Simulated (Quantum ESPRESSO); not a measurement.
# Band extrema and thermoelectric coefficients of LiF, part 4 of 5

How do electrons and holes move in LiF? Find the band edges, their curvature and the transport coefficients against doping.

Quantum ESPRESSO 7.5; DFT LDA, scalar-relativistic, plane waves, PseudoDojo stringent norm-conserving pseudopotentials.

So far, gap on the ground-state mesh (eV): step 2 (a first look on a coarse mesh) 7.63; step 3 (relaxation) 7.87. The relaxed cell has a = 3.029, c = 4.649 Å (conventional setting).

**5. Bands over the whole zone**

A mesh of 24×24×12 points at fixed density shows where the extrema lie and feeds the interpolation.

nscf.in

```
&CONTROL
  verbosity = 'high'
  calculation = 'nscf'
  prefix      = 'x'
  outdir      = './tmp'
  pseudo_dir  = './pseudo'
/
&SYSTEM
  nbnd = 20
  ibrav       = 0
  nat         = 4
  ntyp        = 2
  ecutwfc     = 96.0
  occupations = 'fixed'
/
&ELECTRONS
  diago_full_acc = .true.
  diago_thr_init = 1.0d-9
  conv_thr         = 1.0d-12
  mixing_beta      = 0.7
  electron_maxstep = 100
/
ATOMIC_SPECIES
 Li      6.9400  Li.upf
 F      18.9984  F.upf
CELL_PARAMETERS angstrom
     3.028926639    0.000000000    0.000000000
    -1.514463319    2.623127416    0.000000000
     0.000000000    0.000000000    4.648956486
ATOMIC_POSITIONS crystal
 Li     0.333333333   0.666666667   0.384222858
 Li     0.666666667   0.333333333   0.884222858
 F      0.333333333   0.666666667   0.990775142
 F      0.666666667   0.333333333   0.490775142
K_POINTS automatic
 24 24 12 0 0 0
```

The run is started by

```console
$ OMP_NUM_THREADS=1 mpirun -n 4 pw.x -nk 4 -in nscf.in > nscf.out
```

What it wrote:

```text
[banner, memory and clock lines left out]
Program PWSCF v.7.5

     Atomic positions and unit cell read from directory:
     ./tmp/x.save/

     Message from routine setup:
     using ibrav=0 with symmetry is DISCOURAGED, use correct ibrav instead

     G-vector sticks info

     bravais-lattice index     =            0
     lattice parameter (alat)  =       5.7238  a.u.
     unit-cell volume          =     249.2644 (a.u.)^3
     number of atoms/cell      =            4
     number of atomic types    =            2
     number of electrons       =        20.00
     number of Kohn-Sham states=           20
     kinetic-energy cutoff     =      96.0000  Ry
     charge density cutoff     =     384.0000  Ry
     Exchange-correlation= SLA  PW   NOGX NOGC
                           (   1   4   0   0   0   0   0)

     celldm(1)=   5.723842  celldm(2)=   0.000000  celldm(3)=   0.000000
     celldm(4)=   0.000000  celldm(5)=   0.000000  celldm(6)=   0.000000

     crystal axes: (cart. coord. in units of alat)
               a(1) = (   1.000000   0.000000   0.000000 )
               a(2) = (  -0.500000   0.866025   0.000000 )
               a(3) = (   0.000000   0.000000   1.534853 )

     reciprocal axes: (cart. coord. in units 2 pi/alat)
               b(1) = (  1.000000  0.577350 -0.000000 )
               b(2) = (  0.000000  1.154701  0.000000 )
               b(3) = (  0.000000 -0.000000  0.651528 )

     PseudoPot. # 1 for Li read from file:
     ./pseudo/Li.upf
     Pseudo is Norm-conserving, Zval =  3.0
     Using radial grid of 1944 points,  4 beta functions with:
                l(1) =   0
                l(2) =   0
                l(3) =   1
                l(4) =   1

     PseudoPot. # 2 for F  read from file:
     ./pseudo/F.upf
     Pseudo is Norm-conserving + core correction, Zval =  7.0
     Using radial grid of  824 points,  5 beta functions with:
                l(1) =   0
                l(2) =   0
                l(3) =   1
                l(4) =   1
                l(5) =   2

     atomic species   valence    mass     pseudopotential
     Li                3.00     6.94000     Li( 1.00)
     F                 7.00    18.99840     F ( 1.00)

     12 Sym. Ops. (no inversion) found ( 6 have fractional translation)

   Cartesian axes

     site n.     atom                  positions (alat units)
         1        Li     tau(   1) = (  -0.0000000   0.5773503   0.5897255  )
         2        Li     tau(   2) = (   0.5000000   0.2886751   1.3571519  )
         3        F      tau(   3) = (  -0.0000000   0.5773503   1.5206940  )
         4        F      tau(   4) = (   0.5000000   0.2886751   0.7532676  )

   Crystallographic axes

     site n.     atom                  positions (cryst. coord.)
         1        Li     tau(   1) = (  0.3333333  0.6666667  0.3842229  )
         2        Li     tau(   2) = (  0.6666667  0.3333333  0.8842229  )
         3        F      tau(   3) = (  0.3333333  0.6666667  0.9907751  )
         4        F      tau(   4) = (  0.6666667  0.3333333  0.4907751  )

     number of k points=   427
                       cart. coord. in units 2pi/alat
        k(    1) = (   0.0000000   0.0000000   0.0000000), wk =   0.0002894
        k(    2) = (   0.0000000   0.0000000   0.0542940), wk =   0.0005787
        k(    3) = (   0.0000000   0.0000000   0.1085880), wk =   0.0005787
        k(    4) = (   0.0000000   0.0000000   0.1628821), wk =   0.0005787
        k(    5) = (   0.0000000   0.0000000   0.2171761), wk =   0.0005787
        k(    6) = (   0.0000000   0.0000000   0.2714701), wk =   0.0005787
        [...]

                       cryst. coord.
        k(    1) = (   0.0000000   0.0000000   0.0000000), wk =   0.0002894
        k(    2) = (   0.0000000   0.0000000   0.0833333), wk =   0.0005787
        k(    3) = (   0.0000000   0.0000000   0.1666667), wk =   0.0005787
        k(    4) = (   0.0000000   0.0000000   0.2500000), wk =   0.0005787
        k(    5) = (   0.0000000   0.0000000   0.3333333), wk =   0.0005787
        k(    6) = (   0.0000000   0.0000000   0.4166667), wk =   0.0005787
        [...]

     Dense  grid:    31657 G-vectors     FFT dimensions: (  36,  36,  60)

     Dynamical RAM for                 wfc:       1.21 MB

     Dynamical RAM for     wfc (w. buffer):       1.21 MB

     Dynamical RAM for           str. fact:       0.97 MB

     Dynamical RAM for           local pot:       0.00 MB

     Dynamical RAM for          nlocal pot:       2.54 MB

     Dynamical RAM for                qrad:       2.25 MB

     Dynamical RAM for          rho,v,vnew:       3.23 MB

     Dynamical RAM for           G-vectors:       2.05 MB

     Dynamical RAM for          h,s,v(r/c):       0.07 MB

     Dynamical RAM for          <psi|beta>:       0.01 MB

     Dynamical RAM for                 psi:       2.42 MB

     Dynamical RAM for                hpsi:       2.42 MB

     Dynamical RAM for      wfcinit/wfcrot:       2.43 MB

     The potential is recalculated from file :
     ./tmp/x.save/charge-density

     Starting wfcs are   12 randomized atomic wfcs +    8 random wfcs

     Band Structure Calculation
     Davidson diagonalization with overlap

     Computing kpt #:     1  of   107 on this pool

     Computing kpt #:     2  of   107 on this pool

     Computing kpt #:     3  of   107 on this pool

     Computing kpt #:     4  of   107 on this pool

     Computing kpt #:     5  of   107 on this pool

     Computing kpt #:     6  of   107 on this pool

     Computing kpt #:     7  of   107 on this pool

     Computing kpt #:     8  of   107 on this pool

     Computing kpt #:     9  of   107 on this pool

     Computing kpt #:    10  of   107 on this pool

     Computing kpt #:    11  of   107 on this pool

     Computing kpt #:    12  of   107 on this pool

     Computing kpt #:    13  of   107 on this pool

     Computing kpt #:    14  of   107 on this pool

     Computing kpt #:    15  of   107 on this pool

     Computing kpt #:    16  of   107 on this pool

[...]
Computing kpt #:   100  of   107 on this pool

     Computing kpt #:   101  of   107 on this pool

     Computing kpt #:   102  of   107 on this pool

     Computing kpt #:   103  of   107 on this pool

     Computing kpt #:   104  of   107 on this pool

     Computing kpt #:   105  of   107 on this pool

     Computing kpt #:   106  of   107 on this pool

     Computing kpt #:   107  of   107 on this pool

     ethr =  1.00E-09,  avg # of iterations = 17.9

     End of band structure calculation

          k = 0.0000 0.0000 0.0000 (  3945 PWs)   bands (ev):

   -39.9153 -39.8464 -19.9193 -19.6177  -3.3184  -1.4238  -1.4238  -1.0323
    -1.0323  -0.7883   7.0847  11.4986  14.9674  17.6779  17.6779  18.8919
    18.8919  20.1729  23.1928  23.9269

          k = 0.0000 0.0000 0.0543 (  3951 PWs)   bands (ev):

   -39.9141 -39.8476 -19.9148 -19.6236  -3.2786  -1.4172  -1.4172  -1.0390
    -1.0390  -0.8364   7.1411  11.3560  15.0918  17.6777  17.6777  18.8456
    18.8456  19.9257  23.5179  24.0139

          k = 0.0000 0.0000 0.1086 (  3945 PWs)   bands (ev):

   -39.9107 -39.8510 -19.9014 -19.6405  -3.1615  -1.3978  -1.3978  -1.0587
    -1.0587  -0.9758   7.3073  10.9849  15.4096  17.6817  17.6817  18.7178
    18.7178  19.3868  24.2655  24.2655

          k = 0.0000 0.0000 0.1629 (  3951 PWs)   bands (ev):

   -39.9052 -39.8565 -19.8798 -19.6669  -2.9736  -1.3669  -1.3669  -1.1934
    -1.0900  -1.0900   7.5743  10.4873  15.8244  17.7014  17.7014  18.5359
    18.5359  18.7882  24.6560  24.6560

     [... levels at further points cut ...]
          k = 0.3333 0.5774-0.3258 (  3978 PWs)   bands (ev):

   -39.8418 -39.8418 -19.6874 -19.6874  -2.6323  -2.6323  -2.3172  -2.3172
    -1.2068  -1.2068  11.6851  11.6851  12.7432  12.7432  18.2339  18.2339
    20.7166  20.7166  21.7158  21.7158

     highest occupied, lowest unoccupied level (ev):    -0.7883    7.0847

     XML data file, pseudopotentials, collected wavefunctions
```

The job ended after 50 s (4 MPI ranks of Arm Neoverse V1, shared host; peak memory 0.08 GiB; 3.4 min of CPU time).

This step gave:

```
gap on the band mesh : 7.873 eV
```

**6. Bands along a path**

The levels are followed along a path through the zone.

A path through the symmetry points, for the eye.

bands.in, as its differences from nscf.in of step 5:

```diff
@@ -2,3 +2,3 @@
   verbosity = 'high'
-  calculation = 'nscf'
+  calculation = 'bands'
   prefix      = 'x'
@@ -34,3 +34,12 @@
  F      0.666666667   0.333333333   0.490775142
-K_POINTS automatic
- 24 24 12 0 0 0
+K_POINTS crystal
+ 75
+   0.000000000  0.000000000  0.000000000 1
+   0.062500000  0.000000000  0.000000000 1
+   0.125000000  0.000000000  0.000000000 1
+   0.187500000  0.000000000  0.000000000 1
+   0.250000000  0.000000000  0.000000000 1
+   0.312500000  0.000000000  0.000000000 1
+   0.375000000  0.000000000  0.000000000 1
+   0.437500000  0.000000000  0.000000000 1
+      [... 67 more points cut here ...]
```

The run is started by

```console
$ OMP_NUM_THREADS=1 mpirun -n 4 pw.x -nk 4 -in bands.in > bands.out
```

What it wrote:

```text
[banner, memory and clock lines left out]
Program PWSCF v.7.5

     Atomic positions and unit cell read from directory:
     ./tmp/x.save/

     Message from routine setup:
     using ibrav=0 with symmetry is DISCOURAGED, use correct ibrav instead

     G-vector sticks info

     bravais-lattice index     =            0
     lattice parameter (alat)  =       5.7238  a.u.
     unit-cell volume          =     249.2644 (a.u.)^3
     number of atoms/cell      =            4
     number of atomic types    =            2
     number of electrons       =        20.00
     number of Kohn-Sham states=           20
     kinetic-energy cutoff     =      96.0000  Ry
     charge density cutoff     =     384.0000  Ry
     Exchange-correlation= SLA  PW   NOGX NOGC
                           (   1   4   0   0   0   0   0)

     celldm(1)=   5.723842  celldm(2)=   0.000000  celldm(3)=   0.000000
     celldm(4)=   0.000000  celldm(5)=   0.000000  celldm(6)=   0.000000

     crystal axes: (cart. coord. in units of alat)
               a(1) = (   1.000000   0.000000   0.000000 )
               a(2) = (  -0.500000   0.866025   0.000000 )
               a(3) = (   0.000000   0.000000   1.534853 )

     reciprocal axes: (cart. coord. in units 2 pi/alat)
               b(1) = (  1.000000  0.577350 -0.000000 )
               b(2) = (  0.000000  1.154701  0.000000 )
               b(3) = (  0.000000 -0.000000  0.651528 )

     PseudoPot. # 1 for Li read from file:
     ./pseudo/Li.upf
     Pseudo is Norm-conserving, Zval =  3.0
     Using radial grid of 1944 points,  4 beta functions with:
                l(1) =   0
                l(2) =   0
                l(3) =   1
                l(4) =   1

     PseudoPot. # 2 for F  read from file:
     ./pseudo/F.upf
     Pseudo is Norm-conserving + core correction, Zval =  7.0
     Using radial grid of  824 points,  5 beta functions with:
                l(1) =   0
                l(2) =   0
                l(3) =   1
                l(4) =   1
                l(5) =   2

     atomic species   valence    mass     pseudopotential
     Li                3.00     6.94000     Li( 1.00)
     F                 7.00    18.99840     F ( 1.00)

     12 Sym. Ops. (no inversion) found ( 6 have fractional translation)

   Cartesian axes

     site n.     atom                  positions (alat units)
         1        Li     tau(   1) = (  -0.0000000   0.5773503   0.5897255  )
         2        Li     tau(   2) = (   0.5000000   0.2886751   1.3571519  )
         3        F      tau(   3) = (  -0.0000000   0.5773503   1.5206940  )
         4        F      tau(   4) = (   0.5000000   0.2886751   0.7532676  )

   Crystallographic axes

     site n.     atom                  positions (cryst. coord.)
         1        Li     tau(   1) = (  0.3333333  0.6666667  0.3842229  )
         2        Li     tau(   2) = (  0.6666667  0.3333333  0.8842229  )
         3        F      tau(   3) = (  0.3333333  0.6666667  0.9907751  )
         4        F      tau(   4) = (  0.6666667  0.3333333  0.4907751  )

     number of k points=    75
                       cart. coord. in units 2pi/alat
        k(    1) = (   0.0000000   0.0000000   0.0000000), wk =   0.0266667
        k(    2) = (   0.0625000   0.0360844   0.0000000), wk =   0.0266667
        k(    3) = (   0.1250000   0.0721688   0.0000000), wk =   0.0266667
        k(    4) = (   0.1875000   0.1082532   0.0000000), wk =   0.0266667
        k(    5) = (   0.2500000   0.1443376   0.0000000), wk =   0.0266667
        k(    6) = (   0.3125000   0.1804220   0.0000000), wk =   0.0266667
        [...]

                       cryst. coord.
        k(    1) = (   0.0000000   0.0000000   0.0000000), wk =   0.0266667
        k(    2) = (   0.0625000   0.0000000   0.0000000), wk =   0.0266667
        k(    3) = (   0.1250000   0.0000000   0.0000000), wk =   0.0266667
        k(    4) = (   0.1875000   0.0000000   0.0000000), wk =   0.0266667
        k(    5) = (   0.2500000   0.0000000   0.0000000), wk =   0.0266667
        k(    6) = (   0.3125000   0.0000000   0.0000000), wk =   0.0266667
        [...]

     Dense  grid:    31657 G-vectors     FFT dimensions: (  36,  36,  60)

     Dynamical RAM for                 wfc:       1.21 MB

     Dynamical RAM for     wfc (w. buffer):       1.21 MB

     Dynamical RAM for           str. fact:       0.97 MB

     Dynamical RAM for           local pot:       0.00 MB

     Dynamical RAM for          nlocal pot:       2.54 MB

     Dynamical RAM for                qrad:       2.25 MB

     Dynamical RAM for          rho,v,vnew:       3.23 MB

     Dynamical RAM for           G-vectors:       2.05 MB

     Dynamical RAM for          h,s,v(r/c):       0.07 MB

     Dynamical RAM for          <psi|beta>:       0.01 MB

     Dynamical RAM for                 psi:       2.42 MB

     Dynamical RAM for                hpsi:       2.42 MB

     Dynamical RAM for      wfcinit/wfcrot:       2.43 MB

     The potential is recalculated from file :
     ./tmp/x.save/charge-density

     Starting wfcs are   12 randomized atomic wfcs +    8 random wfcs

     Band Structure Calculation
     Davidson diagonalization with overlap

     Computing kpt #:     1  of    19 on this pool

     Computing kpt #:     2  of    19 on this pool

     Computing kpt #:     3  of    19 on this pool

     Computing kpt #:     4  of    19 on this pool

     Computing kpt #:     5  of    19 on this pool

     Computing kpt #:     6  of    19 on this pool

     Computing kpt #:     7  of    19 on this pool

     Computing kpt #:     8  of    19 on this pool

     Computing kpt #:     9  of    19 on this pool

     Computing kpt #:    10  of    19 on this pool

     Computing kpt #:    11  of    19 on this pool

     Computing kpt #:    12  of    19 on this pool

     Computing kpt #:    13  of    19 on this pool

     Computing kpt #:    14  of    19 on this pool

     Computing kpt #:    15  of    19 on this pool

     Computing kpt #:    16  of    19 on this pool

     Computing kpt #:    17  of    19 on this pool

     Computing kpt #:    18  of    19 on this pool

     Computing kpt #:    19  of    19 on this pool

     ethr =  1.00E-09,  avg # of iterations = 18.5

     End of band structure calculation

          k = 0.0000 0.0000 0.0000 (  3945 PWs)   bands (ev):

   -39.9153 -39.8464 -19.9193 -19.6177  -3.3184  -1.4238  -1.4238  -1.0323
    -1.0323  -0.7883   7.0847  11.4986  14.9674  17.6779  17.6779  18.8919
    18.8919  20.1729  23.1928  23.9269

          k = 0.0625 0.0361 0.0000 (  3967 PWs)   bands (ev):

   -39.9134 -39.8457 -19.9140 -19.6175  -3.2959  -1.4664  -1.4515  -1.0950
    -1.0387  -0.8019   7.1799  11.5485  14.9026  17.5094  17.7045  18.9637
    18.9767  20.1570  22.4269  23.6166

          k = 0.1250 0.0722 0.0000 (  3967 PWs)   bands (ev):

   -39.9079 -39.8438 -19.8988 -19.6171  -3.2308  -1.5962  -1.5271  -1.2569
    -1.0594  -0.8425   7.4527  11.6848  14.7401  17.0701  17.7842  19.1296
    19.1836  19.9289  21.6683  23.1147

          k = 0.1875 0.1083 0.0000 (  3951 PWs)   bands (ev):

   -39.8994 -39.8410 -19.8747 -19.6174  -3.1317  -1.8100  -1.6332  -1.4567
    -1.0952  -0.9100   7.8711  11.8706  14.5228  16.5250  17.9103  19.1768
    19.2547  19.4445  21.4536  22.8699

     [... levels at further points cut ...]
          k = 0.3333 0.5774 0.0000 (  3957 PWs)   bands (ev):

   -39.8420 -39.8420 -19.6818 -19.6818  -3.2249  -2.1499  -2.1499  -1.9591
    -1.4995  -1.4995  11.1975  12.5379  13.7838  13.7838  17.1594  17.1594
    17.4403  20.9296  20.9296  26.1555

     XML data file, pseudopotentials, collected wavefunctions
```

The job ended after 9.8 s (4 MPI ranks; peak memory 0.09 GiB).

The electronic bands at the labelled points (eV, zero at the Fermi or highest occupied level of the dense run; v1 is the highest filled band, c1 the lowest empty one):

```csv
point,v4,v3,v2,v1,c1,c2
Γ,-0.64,-0.24,-0.24,0.00,7.87,12.29
halfway,-0.96,-0.86,-0.35,-0.21,9.18,12.84
M,-1.24,-1.22,-0.64,-0.49,11.17,12.29
halfway,-1.36,-0.90,-0.83,-0.57,11.53,12.74
K,-1.36,-1.17,-0.71,-0.71,11.99,13.33
halfway,-1.05,-0.73,-0.53,-0.28,9.58,12.91
Γ,-0.64,-0.24,-0.24,0.00,7.87,12.29
halfway,-0.58,-0.41,-0.30,-0.30,8.36,11.28
A,-0.44,-0.44,-0.44,-0.44,9.64,9.64
halfway,-0.67,-0.67,-0.65,-0.65,10.29,10.29
L,-0.88,-0.88,-0.65,-0.65,11.11,11.11
halfway,-1.23,-1.23,-0.48,-0.48,11.62,11.62
H,-1.53,-1.53,-0.42,-0.42,12.47,12.47
halfway,-0.91,-0.91,-0.53,-0.53,10.53,10.53
A,-0.44,-0.44,-0.44,-0.44,9.64,9.64
jump to L,-0.88,-0.88,-0.65,-0.65,11.11,11.11
halfway,-1.14,-1.01,-0.61,-0.54,11.12,11.64
M,-1.24,-1.22,-0.64,-0.49,11.17,12.29
jump to H,-1.53,-1.53,-0.42,-0.42,12.47,12.47
halfway,-1.46,-1.38,-0.55,-0.55,12.11,13.00
K,-1.36,-1.17,-0.71,-0.71,11.99,13.33
```

The electronic bands as a text plot (rows in eV, shown from -2.5 to 9.6 only):

```
    9.4 |   +            +        +
    8.9 |  +              ++     +
    8.4 | +                 +   +
    7.9 |+                   +++
    7.4 |
    6.8 |
    6.3 |
    5.8 |
    5.3 |
    4.8 |
    4.3 |
    3.8 |
    3.3 |
    2.8 |
    2.3 |
    1.8 |
    1.3 |
    0.8 |
    0.3 |
   -0.2 |*********      ************         ******   **    ***
   -0.8 |****  *******************  *********      ***  *****  **
   -1.3 |  *****************      ****      *** *** **** ********
   -1.8 |          *  ****       **   **** *********    ***  *
   -2.3 |*************** ********         *             *********
         Γ      M    K        Γ   A       L    H       A|L M|H  K
```

The path shows a direct gap of 7.87 eV (valence top at Γ, conduction bottom at Γ).

(Part 4 of 5 ends here.)

[Launcher and loader lines and one remark on files are left out of these logs.]

[Logs are printed without paths, hosts, clocks, repeated set-up lines and the standing remarks that a program may print on its own settings, such as how far it seeks lower states.]

[Hosts, paths, dates, database ids (printed as entryN), source tags and the programs' standing remarks are cut or masked in the printed files.]
